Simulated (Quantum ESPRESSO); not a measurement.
**Dielectric function and optical constants of TlBr**

Wanted: where TlBr starts to absorb, how strongly, and its refractive index.

Calculated with Quantum ESPRESSO 7.5; DFT, PBE, plane waves with norm-conserving potentials (PseudoDojo), scalar-relativistic, independent-particle optical response without local fields and without the non-local commutator.

## Step 1: The starting structure

The structure is cubic, space group Pm-3m (No. 221). The conventional cell has a = 3.980 Å, b = 3.980 Å, c = 3.980 Å, α = 90.00°, β = 90.00°, γ = 90.00°. Nearest to Tl lie 8 Br at 3.45 Å. Nearest to Br lie 8 Tl at 3.45 Å. Farther neighbours and most contacts between anions are not listed.

## Step 2: Ground state

First the ground state: is it a metal or has it a gap?

This step: DFT, PBE, plane waves with norm-conserving potentials (PseudoDojo), scalar-relativistic, ground state (Quantum ESPRESSO 7.5).

Input file scf.in:

```
&control
  calculation = 'scf'
  prefix = 'x'
  outdir = './tmp'
  pseudo_dir = './'
  verbosity = 'high'
/
&system
  ibrav = 0
  nat = 2
  ntyp = 2
  ecutwfc = 70
  occupations = 'smearing'
  smearing = 'fd'
  degauss = 0.003675
  nbnd = 14
/
&electrons
  conv_thr = 1e-09
  electron_maxstep = 100
/
ATOMIC_SPECIES
  Tl 1.0 Tl.upf
  Br 1.0 Br.upf
CELL_PARAMETERS angstrom
  3.980000000000 0.000000000000 0.000000000000
  0.000000000000 3.980000000000 0.000000000000
  0.000000000000 0.000000000000 3.980000000000
ATOMIC_POSITIONS crystal
  Tl 0.000000000000 0.000000000000 0.000000000000
  Br 0.500000000000 0.500000000000 0.500000000000
K_POINTS automatic
  6 6 6 0 0 0
```

Run with:

```
$ mpirun -n 4 pw.x -nk 4 -in scf.in
```

The program printed:

```text
for quantum simulation of materials; please cite

     using ibrav=0 with symmetry is DISCOURAGED, use correct ibrav instead

     G-vector sticks info
     --------------------
     sticks:   dense  smooth     PW     G-vecs:    dense   smooth      PW
     Sum        1265    1265    373                33641    33641    5449

     Using Slab Decomposition

     bravais-lattice index     =            0
     lattice parameter (alat)  =       7.5211  a.u.
     unit-cell volume          =     425.4473 (a.u.)^3
     number of atoms/cell      =            2
     number of atomic types    =            2
     number of electrons       =        20.00
     number of Kohn-Sham states=           14
     kinetic-energy cutoff     =      70.0000  Ry
     charge density cutoff     =     280.0000  Ry
     scf convergence threshold =      1.0E-09
     mixing beta               =       0.7000
     number of iterations used =            8  plain     mixing
     Exchange-correlation= PBE
                           (   1   4   3   4   0   0   0)

     celldm(1)=   7.521110  celldm(2)=   0.000000  celldm(3)=   0.000000
     celldm(4)=   0.000000  celldm(5)=   0.000000  celldm(6)=   0.000000

     crystal axes: (cart. coord. in units of alat)
               a(1) = (   1.000000   0.000000   0.000000 )
               a(2) = (   0.000000   1.000000   0.000000 )
               a(3) = (   0.000000   0.000000   1.000000 )

     reciprocal axes: (cart. coord. in units 2 pi/alat)
               b(1) = (  1.000000  0.000000  0.000000 )
               b(2) = (  0.000000  1.000000  0.000000 )
               b(3) = (  0.000000  0.000000  1.000000 )

     ./Tl.upf
     Pseudo is Norm-conserving + core correction, Zval = 13.0
     Generated using ONCVPSP code by D. R. Hamann
     Using radial grid of 2032 points,  6 beta functions with:
                l(1) =   0
                l(2) =   0
                l(3) =   1
                l(4) =   1
                l(5) =   2
                l(6) =   2

     ./Br.upf
     Pseudo is Norm-conserving + core correction, Zval =  7.0
     Generated using ONCVPSP code by D. R. Hamann
     Using radial grid of 1098 points,  6 beta functions with:
                l(1) =   0
                l(2) =   0
                l(3) =   1
                l(4) =   1
                l(5) =   2
                l(6) =   2

     atomic species   valence    mass     pseudopotential
     Tl               13.00     1.00000     Tl( 1.00)
     Br                7.00     1.00000     Br( 1.00)

     48 Sym. Ops., with inversion, found

                                    s                        frac. trans.

     [... symmetry matrices left out ...]
   Cartesian axes

     site n.     atom                  positions (alat units)
         1        Tl     tau(   1) = (   0.0000000   0.0000000   0.0000000  )
         2        Br     tau(   2) = (   0.5000000   0.5000000   0.5000000  )

   Crystallographic axes

     site n.     atom                  positions (cryst. coord.)
         1        Tl     tau(   1) = (  0.0000000  0.0000000  0.0000000  )
         2        Br     tau(   2) = (  0.5000000  0.5000000  0.5000000  )

     number of k points=    20  Fermi-Dirac smearing, width (Ry)=  0.0037
                       cart. coord. in units 2pi/alat
        k(    1) = (   0.0000000   0.0000000   0.0000000), wk =   0.0092593
        k(    2) = (   0.0000000   0.0000000   0.1666667), wk =   0.0555556
        k(    3) = (   0.0000000   0.0000000   0.3333333), wk =   0.0555556
        k(    4) = (   0.0000000   0.0000000  -0.5000000), wk =   0.0277778
        k(    5) = (   0.0000000   0.1666667   0.1666667), wk =   0.1111111
        k(    6) = (   0.0000000   0.1666667   0.3333333), wk =   0.2222222
        k(    7) = (   0.0000000   0.1666667  -0.5000000), wk =   0.1111111
        k(    8) = (   0.0000000   0.3333333   0.3333333), wk =   0.1111111
        k(    9) = (   0.0000000   0.3333333  -0.5000000), wk =   0.1111111
        k(   10) = (   0.0000000  -0.5000000  -0.5000000), wk =   0.0277778
        k(   11) = (   0.1666667   0.1666667   0.1666667), wk =   0.0740741
        k(   12) = (   0.1666667   0.1666667   0.3333333), wk =   0.2222222
        k(   13) = (   0.1666667   0.1666667  -0.5000000), wk =   0.1111111
        k(   14) = (   0.1666667   0.3333333   0.3333333), wk =   0.2222222
        k(   15) = (   0.1666667   0.3333333  -0.5000000), wk =   0.2222222
        k(   16) = (   0.1666667  -0.5000000  -0.5000000), wk =   0.0555556
[...]
cryst. coord.
[...]
k(   13) = (   0.1666667   0.1666667  -0.5000000), wk =   0.1111111
        k(   14) = (   0.1666667   0.3333333   0.3333333), wk =   0.2222222
        k(   15) = (   0.1666667   0.3333333  -0.5000000), wk =   0.2222222
        k(   16) = (   0.1666667  -0.5000000  -0.5000000), wk =   0.0555556
        k(   17) = (   0.3333333   0.3333333   0.3333333), wk =   0.0740741
        k(   18) = (   0.3333333   0.3333333  -0.5000000), wk =   0.1111111
        k(   19) = (   0.3333333  -0.5000000  -0.5000000), wk =   0.0555556
        k(   20) = (  -0.5000000  -0.5000000  -0.5000000), wk =   0.0092593

     Dense  grid:    33641 G-vectors     FFT dimensions: (  45,  45,  45)

     Initial potential from superposition of free atoms

     starting charge      19.9950, renormalised to      20.0000
     Starting wfcs are   13 randomized atomic wfcs +    1 random wfcs

     Self-consistent Calculation

     iteration #  1     ecut=    70.00 Ry     beta= 0.70
     Davidson diagonalization with overlap

            55 MiB given to the printing process from OS
            27 MiB allocation reported by mallinfo(arena+hblkhd)
------------------
     ethr =  1.00E-02,  avg # of iterations =  4.7

     Threshold (ethr) on eigenvalues was too large:
     Diagonalizing with lowered threshold

     Davidson diagonalization with overlap

            60 MiB given to the printing process from OS
            30 MiB allocation reported by mallinfo(arena+hblkhd)
------------------
     ethr =  2.84E-04,  avg # of iterations =  1.9

     total energy              =    -153.18140784 Ry
     estimated scf accuracy    <       0.05611282 Ry

     iteration #  2     ecut=    70.00 Ry     beta= 0.70
     Davidson diagonalization with overlap

            70 MiB given to the printing process from OS
            40 MiB allocation reported by mallinfo(arena+hblkhd)
------------------
     ethr =  2.81E-04,  avg # of iterations =  2.3

     total energy              =    -153.19778909 Ry
     estimated scf accuracy    <       0.02418750 Ry

     iteration #  3     ecut=    70.00 Ry     beta= 0.70
     Davidson diagonalization with overlap

            71 MiB given to the printing process from OS
            41 MiB allocation reported by mallinfo(arena+hblkhd)
------------------
     ethr =  1.21E-04,  avg # of iterations =  2.3

     total energy              =    -153.20305145 Ry
     estimated scf accuracy    <       0.00021883 Ry

     iteration #  4     ecut=    70.00 Ry     beta= 0.70
     Davidson diagonalization with overlap

            72 MiB given to the printing process from OS
            42 MiB allocation reported by mallinfo(arena+hblkhd)
------------------
     ethr =  1.09E-06,  avg # of iterations =  4.0

     total energy              =    -153.20310495 Ry
     estimated scf accuracy    <       0.00001669 Ry

     iteration #  5     ecut=    70.00 Ry     beta= 0.70
     Davidson diagonalization with overlap

            73 MiB given to the printing process from OS
            43 MiB allocation reported by mallinfo(arena+hblkhd)
------------------
     ethr =  8.35E-08,  avg # of iterations =  1.8

     total energy              =    -153.20310441 Ry
     estimated scf accuracy    <       0.00000345 Ry

     iteration #  6     ecut=    70.00 Ry     beta= 0.70
     Davidson diagonalization with overlap

            74 MiB given to the printing process from OS
            45 MiB allocation reported by mallinfo(arena+hblkhd)
------------------
     ethr =  1.73E-08,  avg # of iterations =  2.0

     total energy              =    -153.20310524 Ry
     estimated scf accuracy    <       0.00000180 Ry

     iteration #  7     ecut=    70.00 Ry     beta= 0.70
     Davidson diagonalization with overlap

            75 MiB given to the printing process from OS
            46 MiB allocation reported by mallinfo(arena+hblkhd)
------------------
     ethr =  9.01E-09,  avg # of iterations =  2.0

     total energy              =    -153.20310554 Ry
     estimated scf accuracy    <          9.4E-09 Ry

     iteration #  8     ecut=    70.00 Ry     beta= 0.70
     Davidson diagonalization with overlap

            76 MiB given to the printing process from OS
            47 MiB allocation reported by mallinfo(arena+hblkhd)
------------------
     ethr =  4.72E-11,  avg # of iterations =  2.7

     total energy              =    -153.20310554 Ry
     estimated scf accuracy    <          1.5E-09 Ry

     iteration #  9     ecut=    70.00 Ry     beta= 0.70
     Davidson diagonalization with overlap

            77 MiB given to the printing process from OS
            48 MiB allocation reported by mallinfo(arena+hblkhd)
------------------
     ethr =  7.62E-12,  avg # of iterations =  2.0

     End of self-consistent calculation

          k = 0.0000 0.0000 0.0000 (  4169 PWs)   bands (ev):

    -8.4066  -4.7709  -4.7709  -4.5941  -4.5941  -4.5941   0.6768   4.0290
     4.0290   4.0290  12.3473  12.5534  12.5534  12.5534

     occupation numbers
     1.0000   1.0000   1.0000   1.0000   1.0000   1.0000   1.0000   1.0000
     1.0000   1.0000   0.0000   0.0000   0.0000   0.0000

          k = 0.0000 0.0000 0.1667 (  4188 PWs)   bands (ev):

    -8.3503  -4.7683  -4.7380  -4.6093  -4.6093  -4.5927   0.4483   4.1435
     4.1435   4.1858  10.5344  12.1828  12.1828  12.5221

     occupation numbers
     1.0000   1.0000   1.0000   1.0000   1.0000   1.0000   1.0000   1.0000
     1.0000   1.0000   0.0000   0.0000   0.0000   0.0000

          k = 0.0000 0.0000 0.3333 (  4200 PWs)   bands (ev):

    -8.2324  -4.7632  -4.6744  -4.6394  -4.6394  -4.5900   0.0057   4.3917
     4.3917   4.7364   8.3753  11.4562  11.4562  12.9941

     occupation numbers
     1.0000   1.0000   1.0000   1.0000   1.0000   1.0000   1.0000   1.0000
     1.0000   1.0000   0.0000   0.0000   0.0000   0.0000

          k = 0.0000 0.0000-0.5000 (  4220 PWs)   bands (ev):

    -8.1703  -4.7606  -4.6543  -4.6543  -4.6441  -4.5886  -0.2073   4.5277
     4.5277   5.3264   7.1900  11.1000  11.1000  13.3706

     occupation numbers
     1.0000   1.0000   1.0000   1.0000   1.0000   1.0000   1.0000   1.0000
     1.0000   1.0000   0.0000   0.0000   0.0000   0.0000

     [... further k points left out ...]

     the Fermi energy is     6.2658 ev

!    total energy              =    -153.20310554 Ry
     estimated scf accuracy    <          6.1E-11 Ry
     smearing contrib. (-TS)   =      -0.00000000 Ry
     internal energy E=F+TS    =    -153.20310554 Ry

     The total energy is F=E-TS. E is the sum of the following terms:
     one-electron contribution =     -30.89342264 Ry
     hartree contribution      =      28.06034295 Ry
     xc contribution           =     -48.72502937 Ry
     ewald contribution        =    -101.64499649 Ry

     convergence has been achieved in   9 iterations

     XML data file, charge density, pseudopotentials, collected wavefunctions

                                        0.00s GPU  (     177 calls)

=------------------------------------------------------------------------------=
   JOB DONE.
=------------------------------------------------------------------------------=
```

It took 6.3 s on 4 MPI ranks of Arm Neoverse V1, shared host; peak memory 0.08 GiB.

This step gave:

| Item | Value |
| --- | --- |
| total energy | -153.2 Ry |
| gap on the k-mesh | 1.864 eV |
| direct gap on the mesh | 1.864 eV |

There is a gap, 1.86 eV on this mesh (points off the mesh can give less), so no carriers' term is needed.

[end of part 1 of 3]

[Machine, clock, banner and «Message from routine» lines are left out of the logs.]

[Logs are printed without paths, hosts, clocks, repeated set-up lines and the standing remarks that a program may print on its own settings, such as how far it seeks lower states.]

[Hosts, paths, dates, database ids (printed as entryN), source tags and the programs' standing remarks are cut or masked in the printed files.]
